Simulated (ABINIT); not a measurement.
# Quasiparticle gap of LiBr (Fm-3m) in ABINIT, part 3 of 3

Aim: the G0W0 gap of LiBr (Fm-3m) on PBE, step by step.

ABINIT 10.8.3; PBE and many-body steps on it, plane waves. Known limits of the many-body steps: not at the basis limit; no spin-orbit coupling; coarse k mesh.

So far. Step 4 (Empty states on the mesh, 4×4×4 mesh, 59 bands): On this mesh the gap is 4.938 eV. Step 5 (Screening, 4×4×4 mesh, 55 bands, screening to 130.6 eV): Local fields lower ε∞ by 15 %. On a Γ-centred mesh this coarse the value itself is usually too large, while a short band sum pulls it down.

## (6) Self-energy, 4×4×4 mesh, 55 bands, screening to 130.6 eV

The self-energy is evaluated for the states that the input lists, and the levels follow from it, in one-shot runs by the linearised quasiparticle equation.

This step: G0W0 on PBE, plane waves, norm-conserving pseudopotentials.

run.abi

```
acell 3*1.0 Angstrom
rprim 
  0.000000000000 2.750650000000 2.750650000000
  2.750650000000 0.000000000000 2.750650000000
  2.750650000000 2.750650000000 0.000000000000
ntypat 2
znucl 3 35
natom 2
typat 1 2
xred 
  0.000000000000 0.000000000000 0.000000000000
  0.500000000000 0.500000000000 0.500000000000
pp_dirpath "pseudos"
pseudos "Li.upf, Br.upf"
ecut 33
ngkpt 4 4 4
nshiftk 1
shiftk 0 0 0
kptopt 1
chksymbreak 0
istwfk *1
occopt 1
irdwfk 1
optdriver 4
nband 55
gwcalctyp 0
ecutsigx 33
symsigma 1
nkptgw 1
kptgw 
  0.0000000000 0.0000000000 0.0000000000
bdgw 
  3 9
ecuteps 4.8
irdscr 1
ppmodel 1
indata_prefix "in"
outdata_prefix "out"
tmpdata_prefix "tmp"
```

The run is started by

```
$ OMP_NUM_THREADS=1 mpirun -n 4 abinit run.abi > log
```

Numbers of over 12 decimals in the logs are rounded to 6 here.

What it wrote:

```text
.Version 10.8.3 of ABINIT. v10.8.2 released Aug 2026.

 Symmetries : space group Fm -3 m (#225); Bravais cF (face-center cubic)
[... echo of the input left out ...]
== DATASET  1 ==================================================================
-   mpi_nproc: 4, omp_nthreads: 1 (-1 if OMP is not activated)

--- !DatasetInfo
iteration_state: {dtset: 1, }
dimensions: {natom: 2, nkpt: 8, mband: 55, nsppol: 1, nspinor: 1, nspden: 1, mpw: 2637, }
cutoff_energies: {ecut:  33.0, pawecutdg:  -1.0, }
electrons: {nelect:   1.00000000E+01, charge:   0.00000000E+00, occopt:   1.00000000E+00, tsmear:   1.00000000E-02, }

 SIGMA: Calculation of the GW corrections

 Based on a program developped by R.W. Godby, V. Olevano, G. Onida, and L. Reining.
 Incorporated in ABINIT by V. Olevano, G.-M. Rignanese, and M. Torrent.
.Using double precision arithmetic ; gwpc =  8

[... cell and pseudopotentials left out ...]
--------------------------------------------------------------------------------

 ==== K-mesh for the wavefunctions ====
 Number of points in the irreducible wedge :     8
[... list of points left out ...]
 Together with 48 symmetry operations and time-reversal symmetry
 yields    64 points in the full Brillouin Zone.

 ==== Q-mesh for screening function ====
 Number of points in the irreducible wedge :     8
[... list of points left out ...]
 Together with 48 symmetry operations and time-reversal symmetry
 yields    64 points in the full Brillouin Zone.

 vcoul_init : cutoff-mode = AUXILIARY_FUNCTION
 q-points for optical limit:   1
     1)      0.000010    0.000020    0.000030
 setmesh: FFT mesh size selected  =    40x   40x   40
          total number of points  =        64000

 Number of electrons calculated from density =   10.0000; Expected =   10.0000
 average of density, n =  0.035601
 r_s =    1.8857
 omega_plasma =   18.2008 [eV]

 === KS Band Gaps ===
  >>>> For spin  1
   Minimum direct gap =   4.9381 [eV], located at k-point      :   0.0000  0.0000  0.0000
   Fundamental gap    =   4.9381 [eV], Top of valence bands at :   0.0000  0.0000  0.0000
                                       Bottom of conduction at :   0.0000  0.0000  0.0000
 SIGMA fundamental parameters:
 PLASMON POLE MODEL  1
 number of plane-waves for SigmaX                 2637
 number of plane-waves for SigmaC and W            137
 number of plane-waves for wavefunctions          2637
 number of bands                                    55
 number of independent spin polarizations            1
 number of spinorial components                      1
 number of k-points in IBZ                           8
 number of q-points in IBZ                           8
 number of symmetry operations                      48
 number of k-points in BZ                           64
 number of q-points in BZ                           64
 number of frequencies for dSigma/dE                 9
 frequency step for dSigma/dE [eV]                0.25
 number of omega for Sigma on real axis              0
 max omega for Sigma on real axis  [eV]           0.00
 zcut for avoiding poles [eV]                     0.10

 EPSILON^-1 parameters (SCR file):
 dimension of the eps^-1 matrix on file            137
 dimension of the eps^-1 matrix used               137
 number of plane-waves for wavefunctions          2637
 number of bands                                    55
 number of q-points in IBZ                           8
 number of frequencies                               2
 number of real frequencies                          1
 number of imag frequencies                          1

 matrix elements of self-energy operator (all in [eV])

 Perturbative Calculation

--- !SelfEnergy_ee
iteration_state: {dtset: 1, }
kpoint     : [   0.000,    0.000,    0.000, ]
spin       : 1
KS_gap     :    4.938
QP_gap     :    6.934
Delta_QP_KS:    1.996
data: !SigmaeeData |
     Band     E0 <VxcDFT>   SigX SigC(E0)      Z dSigC/dE  Sig(E)    E-E0       E
        3   0.621 -13.199 -16.749   2.057   0.809  -0.237 -14.406  -1.207  -0.586
        4   0.621 -13.199 -16.749   2.057   0.809  -0.237 -14.406  -1.207  -0.586
        5   0.621 -13.199 -16.749   2.057   0.809  -0.237 -14.406  -1.207  -0.586
        6   5.559  -8.498  -4.276  -3.284   0.841  -0.189  -7.709   0.789   6.348
        7  11.140  -8.410  -3.721  -3.528   0.834  -0.199  -7.441   0.969  12.109
        8  11.140  -8.410  -3.721  -3.528   0.834  -0.199  -7.441   0.969  12.109
        9  11.140  -8.410  -3.721  -3.528   0.834  -0.199  -7.441   0.969  12.109

== END DATASET(S) ==============================================================
================================================================================

 -outvars: echo values of variables after computation  --------
           etotal      0.0000000000E+00
            nband          55
             nkpt           8
          spgroup         225
 [... the other variables as echoed above ...]

 Calculation completed.
```

Wall time 6.4 s (4 MPI ranks of AMD EPYC 7571, shared host); peak memory 0.5 GiB.

This step gave:

| Quantity | Value |
| --- | --- |
| G0W0 gap on the points computed | 6.934 eV |
| starting gap on the mesh | 4.938 eV |
| k of the valence top | 0, 0, 0 |
| k of the conduction bottom | 0, 0, 0 |
| Z at the valence top | 0.809 |
| Z at the conduction bottom | 0.841 |
| least direct G0W0 gap on the computed points | 6.934 eV |

The gap on the mesh goes from 4.94 eV to 6.93 eV, a correction of +2.00 eV.

Limits: finite bands, cutoff and mesh; no spin-orbit coupling; coarse k mesh. v1 is the top filled band, c1 the lowest empty one. Levels before and after the correction, in eV, zero at the valence-band top of each column:

```
           conduction bottom  valence top
Kohn-Sham               4.94         0.00
     G0W0               6.93         0.00
```

```
             level  energy (eV)
Kohn-Sham  Γ v3-v1        0.000
Kohn-Sham     Γ c1        4.938
Kohn-Sham  Γ c2-c4       10.519
     G0W0  Γ v3-v1        0.000
     G0W0     Γ c1        6.934
     G0W0  Γ c2-c4       12.695
```

## (7) Where the time went

Times are wall times on 4 MPI ranks of AMD EPYC 7571, shared host, good to a factor of about two.

```
                          step   time  share  memory (GiB)
                  ground state   11 s   17 %          0.32
bands along the symmetry lines   15 s   23 %          0.29
      empty states on the mesh   22 s   34 %           0.3
                     screening   10 s   16 %           0.5
                   self-energy  6.4 s   10 %           0.5
```

## (8) What came out

- PBE gap: 4.93 eV, indirect (only 5 meV under the direct gap)
- G0W0 gap on the mesh: 6.93 eV
- GW settings: 4×4×4 mesh, 55 bands, screening to 130.6 eV, Godby-Needs plasmon pole
- known limits: not at the basis limit; no spin-orbit coupling; coarse k mesh

In words: G0W0 moves the gap on the mesh from 4.94 eV to 6.93 eV (+2.00 eV), with Z of 0.81 and 0.84 at the edges. Local fields lower the RPA ε∞ on this mesh from 3.95 to 3.34; a Γ-centred mesh this coarse tends to raise both, most where the direct gap is narrow, while a short band sum lowers them. Only 1 of the mesh's irreducible points was corrected, so a valley elsewhere could overtake. Bands and cutoff are finite, so the gap is not at the basis limit. The miss can reach some tenths of an eV and take either sign; the mesh is an error of its own. In the G0W0 run levels were corrected at 1 k point alone, so a gap called «on the mesh» is the least over those, and an edge elsewhere would be missed. The 4×4×4 mesh is coarse for this cell, which bears on the long-range parts of exchange and screening. The many-body steps are scalar-relativistic: spin-orbit coupling is not in them.

[Paths, hosts, dates, memory and timing lines, banners, echoed tables and standing remarks are left out of the program output.]

[Logs are printed without paths, hosts, clocks, repeated set-up lines and the standing remarks that a program may print on its own settings, such as how far it seeks lower states.]

[Runs of the session that timed out or met a known fault of the program may be left out.]

[Hosts, paths, dates, database ids (printed as entryN), source tags and the programs' standing remarks are cut or masked in the printed files.]

[G0W0 gaps are taken among the corrected bands and points alone; a level outside them can change the order at an edge.]

[Where the unnamed code stands beside ABINIT at settings called matched, ABINIT's density can come from a denser mesh and the files from another edition; pairs whose starting gaps differed by over 0.03 eV were left out, so agreement reads better than it is.]
